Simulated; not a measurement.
## GaP: B_T against temperature, fitted and tested on a withheld row

System: GaP, 1 Ga and 1 P in the cell, space group F-43m. Cell as run: a = 3.928, b = 3.928, c = 3.928 Å, angles 60.0, 60.0, 60.0°, 2 atoms. From the study “Quasi-harmonic thermodynamics of GaP (F-43m)”.

Method: DFT RPBE, scalar-relativistic, plane waves, PAW. Settings shared by all rows: cutoff 487.2 eV, 8×8×8 k-mesh, fixed occupations, 4×4×4 q-mesh. The program's warnings: phonon interpolation lacks quadrupole term and thermal expansion settings.

Quasi-harmonic; a, b, c are the run's own cell vectors.

Computed values, one withheld:

| temperature (K) | B_T (GPa) |
| --- | --- |
| 0 | 69.90 |
| 50 | 69.86 |
| 100 | 69.66 |
| 150 | 69.31 |
| 200 | 68.89 |
| 250 | 68.44 |
| 298.15 | 67.99 |
| 300 | 67.98 |
| 350 | 67.50 |
| 400 | 67.02 |
| 450 | 66.53 |
| 500 | 66.04 |
| 550 | ? |
| 600 | 65.05 |
| 650 | 64.56 |
| 700 | 64.06 |
| 750 | 63.56 |
| 800 | 63.06 |

Q: What B_T should the row at temperature = 550 K hold? Fit a suitable law to the other rows.

**Law.** Once most modes are excited, both the growth of the volume and the vibrations' own part of the curvature go almost in proportion to T, so B_T is close to a straight line. Only rows from 300 K up are used. In symbols, B_T = c0 + c1 τ, τ = T/100 K, with B_T in GPa.

**Fit.** Least squares on 10 rows: the means are 5.5 for τ and 65.536 for the value; the sums about the means are Sxx = 27.5 and Sxy = -27.085. So c1 = Sxy/Sxx = -0.98491 and c0 = 65.536 − c1 × 5.5 = 70.953.

| temperature (K) | τ | computed | fit | computed − fit |
| --- | --- | --- | --- | --- |
| 300 | 3 | 67.98 | 67.998 | -0.018 |
| 350 | 3.5 | 67.50 | 67.506 | -0.006 |
| 400 | 4 | 67.02 | 67.013 | 0.007 |
| 450 | 4.5 | 66.53 | 66.521 | 0.009 |
| 500 | 5 | 66.04 | 66.028 | 0.012 |
| 600 | 6 | 65.05 | 65.044 | 0.006 |
| 650 | 6.5 | 64.56 | 64.551 | 0.009 |
| 700 | 7 | 64.06 | 64.059 | 0.001 |
| 750 | 7.5 | 63.56 | 63.566 | -0.006 |
| 800 | 8 | 63.06 | 63.074 | -0.014 |

The modulus falls by 0.985 GPa for each 100 K, 1.4 % of its value at 300 K.

**Prediction.** At temperature = 550 K, τ = 5.5, so the law predicts 65.536 GPa. The computed value is 65.55 GPa, 0.014 above the prediction (under 0.1 % of it). The row lies between fitted rows, so this is an interpolation. The miss is 1.4 times the rms residual of the fit, 0.010.

Run time: 7.8 min on 4 threads of Arm Neoverse V2, shared host (DFPT phonons and thermal expansion, RPBE, GaP, 2 atoms, k-mesh 8×8×8, cutoff 487.2 eV, q-mesh 4×4×4).

[Hosts, paths, dates, database ids (printed as entryN), source tags and the programs' standing remarks are cut or masked in the printed files.]

[A step with changed settings may run another functional than the one named; its input shows which.]

[Pressures of single members of a volume series are the stress at the run's cutoff; with an incomplete basis they can lie off −dE/dV of the same runs, and they are not shown converged.]
